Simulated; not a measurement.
# A failed many-body run on HfS2 (P-3m1)

What is wrong with this input for HfS2 (P-3m1)?

Main program and level: unnamed code; G0W0 on PBE, plane waves, PAW; PAW set soft_1.

## Step 1: The starting structure

It takes space group P-3m1 (No. 164, trigonal). The conventional cell has a = 3.635 Å, b = 3.635 Å, c = 5.850 Å, α = 90.00°, β = 90.00°, γ = 120.00°. Nearest to Hf lie 6 S at 2.55 Å. Nearest to S lie 3 Hf at 2.55 Å. Farther neighbours and most contacts between anions are not listed.

Geometry: measured lattice cell, ions relaxed with PBE; the structure entry is the Materials Project's. The runs that relaxed it are not among those shown. Spin-orbit coupling is left out unless a step names it.

## Step 2: First try

input.yaml

```yaml
crystal:
  lattice:
    - [3.635, 0.0, 0.0]
    - [-1.8175, 3.148002, 0.0]
    - [0.0, 0.0, 5.85]
  atoms:
    - { symbol: Hf, position: [0.0, 0.0, 0.0] }
    - { symbol: S, position: [0.6666666667, 0.3333333333, 0.753059903] }
    - { symbol: S, position: [0.3333333333, 0.6666666667, 0.246940097] }
kpoints:
  mp_grid: { grid: [2, 2, 2] }
hamiltonian:
  xc: pbe
  pseudopotentials: { kind: paw, paw: { folder: soft_1 } }
scf:
  occupations: { method: fixed }
gw:
  n_empty_bands: 108
  ecut_chi: 80
  qp_bands: [v2, c2]
  qp_kpoints: band_edges
  screening: { model: contour_deformation }
```

Run with:

```sh
$ dft run input.yaml --threads 3 --pin off --max-ram 92160MiB --backend cuda --events-out ev --progress --plain --runs-dir out --devices 1 --max-vram 13GiB
```

Numbers of over 12 decimals in the logs are rounded to 6 here.

The program printed:

```text
GPUs: using 1 of 1 available (devices: 1).
Engine: dft, x86_64-unknown-linux-gnu
Pseudopotentials: kind: paw
Pseudopotential: Hf, paw, valence charge 26, recommended cutoff 420 eV (normal), soft_1/Hf.paw
Pseudopotential: S, paw, valence charge 6, recommended cutoff 420 eV (normal), soft_1/S.paw
Functional definition: PBE
  parameter kappa = 0.804
  parameter beta = 0.066725
  exchange = pbe_x(kappa = kappa, mu = beta*pi^2/3)
  correlation = pbe_c(beta = beta)
concurrent solve slots: 2 of 3 are kept, ahead of what memory takes: no pass of the eigensolver takes more rounds on 2
device memory: the entry about to start is reckoned to put 0.7 GiB on a device that reports 45.3 GiB free (of which the cap on the GPU budget leaves the run 13.0 GiB)
GPU FFT provider: cuFFT
GPU libraries: cuBLAS 13.8.2, cuFFT 12.4.0, cuSOLVER 12.3.4
Crystal: 3 atoms, lattice volume = 66.941 Å³
Basis set: ecut = 420 eV, 1315 PW (Γ)
Bands: 23, of which v1, the nominal top of the filled ones, is band 19 counted from 1 (18 counted from 0)
Symmetry: 12 space group operations
Space group: P-3m1 (ITA 164), of the structure as read, at distance tolerance 4.1e-5 Å
k-points: 4 of 8
Non-local potential: Hf, projectors of the file, l = 0: 3, l = 1: 2, l = 2: 2, l = 3: 3
Non-local potential: S, projectors of the file, l = 0: 2, l = 1: 2, l = 2: 1
PAW form: soft (Blöchl's): semilocal exchange-correlation on the pseudo side does not see the compensation charge
PAW one-centre angular grid: Hf, 590 points (default); XC on 64 Gauss nodes
PAW one-centre angular grid: S, 110 points (default); XC on 64 Gauss nodes
Initial density: superposition of atomic densities (chi_scale 0.1, normalization cell, long waves kept (reshape's long-wave potential 0.07 eV rms))
Initial wavefunctions: pseudopotential atomic-orbital guess
GPU buffer pool allocated for 25000 grid points (all kernels)
GPU transforms: local potential and band sums: pruned to the plane-wave sphere, on 25×25×40
Functional: x = pbe(κ = 0.804, μ = 0.219515), c = pbe(β = 0.066725)
SCF iter   1: F=—  HF=-17531.189030 eV  |F-HF|=—  |Δ(HF+E_count)|=         —  Δρ=5.93e-2  dr2=5.44e0  ethr=3.10e-3  ⟨swp⟩=4.8  Hψ=362  notcnv=0  defer=7
preconditioner: auto → Resta (q_TF=auto, 2.483 Å⁻¹)  ε∞=5.1  [insulator: Δε(μ)=0.495 eV  Ē_g=12.308 eV  n_scr=22 (ndim 8)  ℏωp=24.9 eV  f_vac=0.023  ε∞_Penn≈5.1]
SCF iter   2: F=—  HF=-17530.062473 eV  |F-HF|=—  |Δ(HF+E_count)|=    1.13e0  Δρ=2.66e-2  dr2=8.09e-1  ethr=3.10e-3  ⟨swp⟩=3.0  Hψ=204  notcnv=0  defer=6
SCF iter   3: F=—  HF=-17529.877412 eV  |F-HF|=—  |Δ(HF+E_count)|=   1.85e-1  Δρ=1.05e-2  dr2=9.13e-2  ethr=2.13e-3  ⟨swp⟩=2.0  Hψ=161  notcnv=0  defer=7
SCF iter   4: F=—  HF=-17529.853620 eV  |F-HF|=—  |Δ(HF+E_count)|=   2.38e-2  Δρ=5.52e-3  dr2=1.93e-2  ethr=2.40e-4  ⟨swp⟩=2.0  Hψ=185  notcnv=0  defer=7
SCF iter   5: F=—  HF=-17529.856606 eV  |F-HF|=—  |Δ(HF+E_count)|=   2.99e-3  Δρ=1.62e-3  dr2=2.18e-3  ethr=5.08e-5  ⟨swp⟩=2.0  Hψ=158  notcnv=0  defer=8
SCF iter   6: F=—  HF=-17529.858145 eV  |F-HF|=—  |Δ(HF+E_count)|=   1.54e-3  Δρ=3.92e-4  dr2=1.37e-4  ethr=5.74e-6  ⟨swp⟩=2.5  Hψ=160  notcnv=0  defer=8
SCF iter   7: F=—  HF=-17529.858413 eV  |F-HF|=—  |Δ(HF+E_count)|=   2.68e-4  Δρ=1.18e-4  dr2=1.47e-5  ethr=3.60e-7  ⟨swp⟩=2.0  Hψ=169  notcnv=0  defer=5
SCF iter   8: F=—  HF=-17529.858448 eV  |F-HF|=—  |Δ(HF+E_count)|=   3.47e-5  Δρ=2.94e-5  dr2=6.79e-7  ethr=3.88e-8  ⟨swp⟩=2.5  Hψ=154  notcnv=0  defer=4
SCF iter   9: F=-17529.858450 eV  HF=-17529.858449 eV  |F-HF|=1.55e-7  |Δ(HF+E_count)|=   1.71e-6  Δρ=8.58e-6  dr2=7.02e-8  ethr=2.63e-10  ⟨swp⟩=9.0  Hψ=416  notcnv=0
SCF 1 converged in 9 iterations: F = -17529.858450 eV  dr2 = 7.02e-8
[...]
concurrent solve slots: 2 of 3 are kept, ahead of what memory takes: no pass of the eigensolver takes more rounds on 2
device memory: the entry about to start is reckoned to put 1.0 GiB on a device that reports 45.3 GiB free (of which the cap on the GPU budget leaves the run 13.0 GiB)
NSCF: frozen V_eff on 4 k-points
[...]
concurrent solve slots: 2 of 3 are kept, ahead of what memory takes: no pass of the eigensolver takes more rounds on 2
device memory: the entry about to start is reckoned to put 1.7 GiB on a device that reports 45.3 GiB free (of which the cap on the GPU budget leaves the run 13.0 GiB)
NSCF: frozen V_eff on 4 k-points
G₀W₀ screening: q 1/4
[... further progress lines ...]
device memory: the entry about to start is reckoned to put 0.3 GiB on a device that reports 45.2 GiB free (of which the cap on the GPU budget leaves the run 13.0 GiB)
NSCF: frozen V_eff on 1 k-points
device memory: the entry about to start is reckoned to put 0.3 GiB on a device that reports 45.2 GiB free (of which the cap on the GPU budget leaves the run 13.0 GiB)
NSCF: frozen V_eff on 1 k-points
SCF converged after 9 iterations
Free energy (F): -17529.858450 eV
Harris-Foulkes:  -17529.858449 eV  (|F-HF|=1.55e-7)
Internal energy: -17529.858450 eV  (E = F + TS)
E sigma→0 (E₀):  -17529.858450 eV
Fermi energy:    8.738084 eV
--- Per-component energies (eV) ---
  E_band       = -233.208096
  E_kinetic    = 618.136090
  E_local      = -9426.653210  (includes V_loc(G=0)·N_el)
  E_nonlocal   = 130.691878
  E_hartree    = 4471.636789
  E_xc         = -444.230077
  E_vxc        = -419.994547  (∫ρ·V_xc dr)
  E_paw        = -8915.013856  (= ΣΔE_a)
  E_vpaw       = -78.660797  (= ΣTr[D̂ρ^β])
  E_aug_tail   = 0.000081  (compensation charges beyond the density's cutoff)
  E_ewald      = -3964.426145
  E_smearing   = -0.000000  (= −TS)
  E_closure    = 0.000000  (closes the sum)
  Σ components = -17529.858450   (vs F -17529.858450, Δ=0.00e0)
--- Band table (eV) ---
  k-point 0: bands = [... 15 lower, 5.7666, 8.5853, 8.5853, 8.7381, 10.3393, 10.3393, 10.9549, 13.8427]
  k-point 1: bands = [... 15 lower, 5.8090, 6.8162, 8.4379, 8.4379, 10.2952, 10.2952, 11.2369, 14.3033]
  k-point 2: bands = [... 15 lower, 6.0461, 6.0911, 6.6413, 7.2901, 9.6393, 12.3598, 12.3960, 14.6701]
  k-point 3: bands = [... 15 lower, 5.9227, 6.2202, 7.5720, 7.7761, 9.4849, 12.3463, 12.4297, 14.2409]
--- G₀W₀: contour deformation, 7 samples at zero and on the imaginary axis and 1 off it, 8 q-points, 108 empty bands' worth ---
  eigenvalues of the whole cell's RPA ε∞ on this k-mesh (on a slab, of 1 + 4πα/V) = 8.8973, 33.1708, 33.1708; static W/v taken at q = 0 is 0.011706
  bands read: the sum over 127 bands ends inside a degenerate multiplet in 1 slot, whose members it reads at an even weight; the widest, k=1: bands 127 to 128 (counted from 1) at 1/2 each
  gw.qp_kpoints: band_edges: 4 of 4 stored k-points solved, in 1 pass; an edge of the gap read off the rows below is read off those points alone
    ik  band        ε_KS         Σx   Σc(E_QP)       V_xc       Z   E_QP_lin       E_QP  E_QP is
     0    18      8.5853   -19.5007     2.7588   -16.3880  0.7539     8.2299     8.2315  root
     0    19      8.7381   -18.6905     2.3766   -16.0617  0.7501     8.4852     8.4859  root
     0    20     10.3393   -10.1620    -5.2028   -15.9606  0.7595    10.9403    10.9351  root
     0    21     10.3393   -10.1620    -5.2028   -15.9606  0.7595    10.9403    10.9351  root
     1    18      8.4379   -19.3679     2.7887   -16.2111  0.7525     8.0681     8.0699  root
     1    19      8.4379   -19.3679     2.7887   -16.2111  0.7525     8.0681     8.0699  root
     1    20     10.2952   -10.0772    -5.1741   -15.8367  0.7607    10.8857    10.8806  root
     1    21     10.2952   -10.0772    -5.1741   -15.8367  0.7607    10.8857    10.8806  root
     2    18      6.6413   -17.8279     3.0667   -14.3330  0.7206     6.2067     6.2132  root
     2    19      7.2901   -19.1039     3.1637   -15.4795  0.7403     6.8249     6.8293  root
     2    20      9.6393    -9.9362    -4.3460   -14.7153  0.7628    10.0744    10.0724  root
     2    21     12.3598   -11.4944    -5.9618   -18.1638  0.7344    13.0783    13.0672  root
     3    18      7.5720   -19.3350     3.0694   -15.8317  0.7452     7.1349     7.1381  root
     3    19      7.7761   -18.6080     2.6679   -15.6042  0.7421     7.4385     7.4403  root
     3    20      9.4849    -9.6117    -4.4347   -14.4679  0.7665     9.9083     9.9063  root
     3    21     12.3463   -11.5115    -5.9076   -18.1305  0.7365    13.0687    13.0576  root
```

The job ended after 8.5 s (1 × NVIDIA H100 80GB HBM3 (shared by 6 runs) with 3 threads of AMD EPYC 7R13 (Zen 3), shared host; peak memory 1 GiB).

In the SCF lines HF is the Harris–Foulkes energy and dr2 the Hartree energy of the density residual, in eV; the loop may stop once dr2 is under the threshold and the program's other checks hold. Hψ counts applications of the Hamiltonian.

**Diagnosis.**

The run ended normally, though the input holds a fault or crude settings.

The fault: G0W0 on a mesh far too coarse. So few points can't sample the density or the screening, and the band edges may lie elsewhere in the zone.

It printed a gap of 1.42 eV, which is an artefact of the settings.

## Step 3: A better input

G0W0 replaces the xc potential by the self-energy, built once from these orbitals. Only a window of levels is corrected, while the sums run over the empty bands that the input names. This step takes PAW set soft_1 files.

Edit input.yaml of step 2 so:

```diff
@@ -10,3 +10,3 @@
 kpoints:
-  mp_grid: { grid: [2, 2, 2] }
+  mp_grid: { grid: [6, 6, 4] }
 hamiltonian:
@@ -17,4 +17,4 @@
 gw:
-  n_empty_bands: 108
-  ecut_chi: 80
+  n_empty_bands: 199
+  ecut_chi: 120
   qp_bands: [v2, c2]
```

The program printed:

```text
GPUs: using 1 of 1 available (devices: 1).
[...]
GPU FFT provider: cuFFT
GPU libraries: cuBLAS 13.8.2, cuFFT 12.4.0, cuSOLVER 12.3.4
Crystal: 3 atoms, lattice volume = 66.941 Å³
Basis set: ecut = 420 eV, 1315 PW (Γ)
Bands: 23, of which v1, the nominal top of the filled ones, is band 19 counted from 1 (18 counted from 0)
Symmetry: 12 space group operations
[...]
k-points: 24 of 144
[...]
GPU buffer pool allocated for 25000 grid points (all kernels)
[...]
SCF iter   1: F=—  HF=-17532.466025 eV  |F-HF|=—  |Δ(HF+E_count)|=         —  Δρ=5.92e-2  dr2=6.70e0  ethr=3.10e-3  ⟨swp⟩=4.1  Hψ=2213  notcnv=0  defer=43
[...]
SCF iter   9: F=-17531.001209 eV  HF=-17531.001209 eV  |F-HF|=1.52e-7  |Δ(HF+E_count)|=   1.86e-6  Δρ=8.67e-6  dr2=6.64e-8  ethr=2.63e-10  ⟨swp⟩=7.5  Hψ=2521  notcnv=0
SCF 1 converged in 9 iterations: F = -17531.001209 eV  dr2 = 6.64e-8
[...]
0    18      8.4037   -18.6831     1.7552   -16.3914  0.7492     7.8620     7.8673  root
     0    19      8.5515   -18.4225     1.7995   -16.0859  0.7435     8.0087     8.0144  root
     0    20     10.4421   -10.7833    -4.6981   -15.9370  0.7537    10.9026    10.8977  root
     0    21     10.4421   -10.7833    -4.6981   -15.9370  0.7537    10.9026    10.8977  root
     1    18      8.3303   -18.6264     1.7832   -16.3022  0.7483     7.7837     7.7893  root
     1    19      8.3303   -18.6264     1.7832   -16.3022  0.7483     7.7837     7.7893  root
     1    20     10.4188   -10.7349    -4.6853   -15.8722  0.7542    10.8756    10.8709  root
     1    21     10.4188   -10.7349    -4.6853   -15.8722  0.7542    10.8756    10.8709  root
[...]
23    18      6.6836   -18.6496     2.5278   -15.6034  0.7088     6.1584     6.1653  root
    23    19      6.6836   -18.6496     2.5278   -15.6034  0.7088     6.1584     6.1653  root
    23    20     11.2409   -10.4860    -5.1872   -16.1276  0.7416    11.7009    11.6953  root
    23    21     11.7936   -10.5415    -5.1234   -16.0866  0.7307    12.2205    12.2153  root
[key lines of the parts left out:]
SCF converged after 9 iterations
Free energy (F): -17531.001209 eV
Fermi energy:    8.551468 eV
```

Elapsed: 22 s, on 1 × NVIDIA H100 80GB HBM3 (shared by 6 runs) with 3 threads; peak memory 1.3 GiB.

Numbers from this step:

| Item | Value |
| --- | --- |
| bands summed | 218 |
| RPA ε∞ on this mesh (eigenvalues) | 4.989, 11.45, 11.45 |
| plane waves in the screening matrix | 197 |
| q-points in the mesh | 144 |
| G0W0 gap on the mesh | 1.858 eV |
| k of the valence top | 0, 0, 0 |
| k of the conduction bottom | 0, -0.5, -0.5 |
| starting gap on the mesh | 0.9897 eV |
| Z at the valence top | 0.7435 |
| Z at the conduction bottom | 0.7620 |
| least direct G0W0 gap on the computed points | 2.779 eV |

The gap on the mesh goes from 0.99 eV to 1.86 eV, a correction of +0.87 eV. Between the two edge states, bare exchange in place of the xc potential would open the gap by 6.70 eV, and correlation takes back 5.83 eV.

## Step 4: Outcome

* first try: converged after 8.5 s
* better run: G0W0 gap on the mesh 1.86 eV (6×6×4 mesh, 199 empty bands, screening to 120 eV, PAW set soft_1 files)

The second run differs in: mesh, empty bands and screening cutoff (eV). Bands and cutoff are finite, so the gap is not at the basis limit. The miss can reach some tenths of an eV and take either sign; the mesh is an error of its own. The 6×6×4 mesh is coarse for this cell (its supercell is 22 Å along the shortest edge). The RPA ε∞ on it, from the PBE start, is 4.99 and 11.45; such meshes misread the long-range screening, most where the gap is narrow. The many-body steps are scalar-relativistic: spin-orbit coupling is not in them.

[Paths, hosts, dates, memory and timing lines, banners, echoed tables and standing remarks are left out of the program output.]

[Logs are printed without paths, hosts, clocks, repeated set-up lines and the standing remarks that a program may print on its own settings, such as how far it seeks lower states.]

[Runs of the session that timed out or met a known fault of the program may be left out.]

[Cells called generated may have been cut or substituted from an entry of the Crystallography Open Database or the Materials Project.]

[Hosts, paths, dates, database ids (printed as entryN), source tags and the programs' standing remarks are cut or masked in the printed files.]
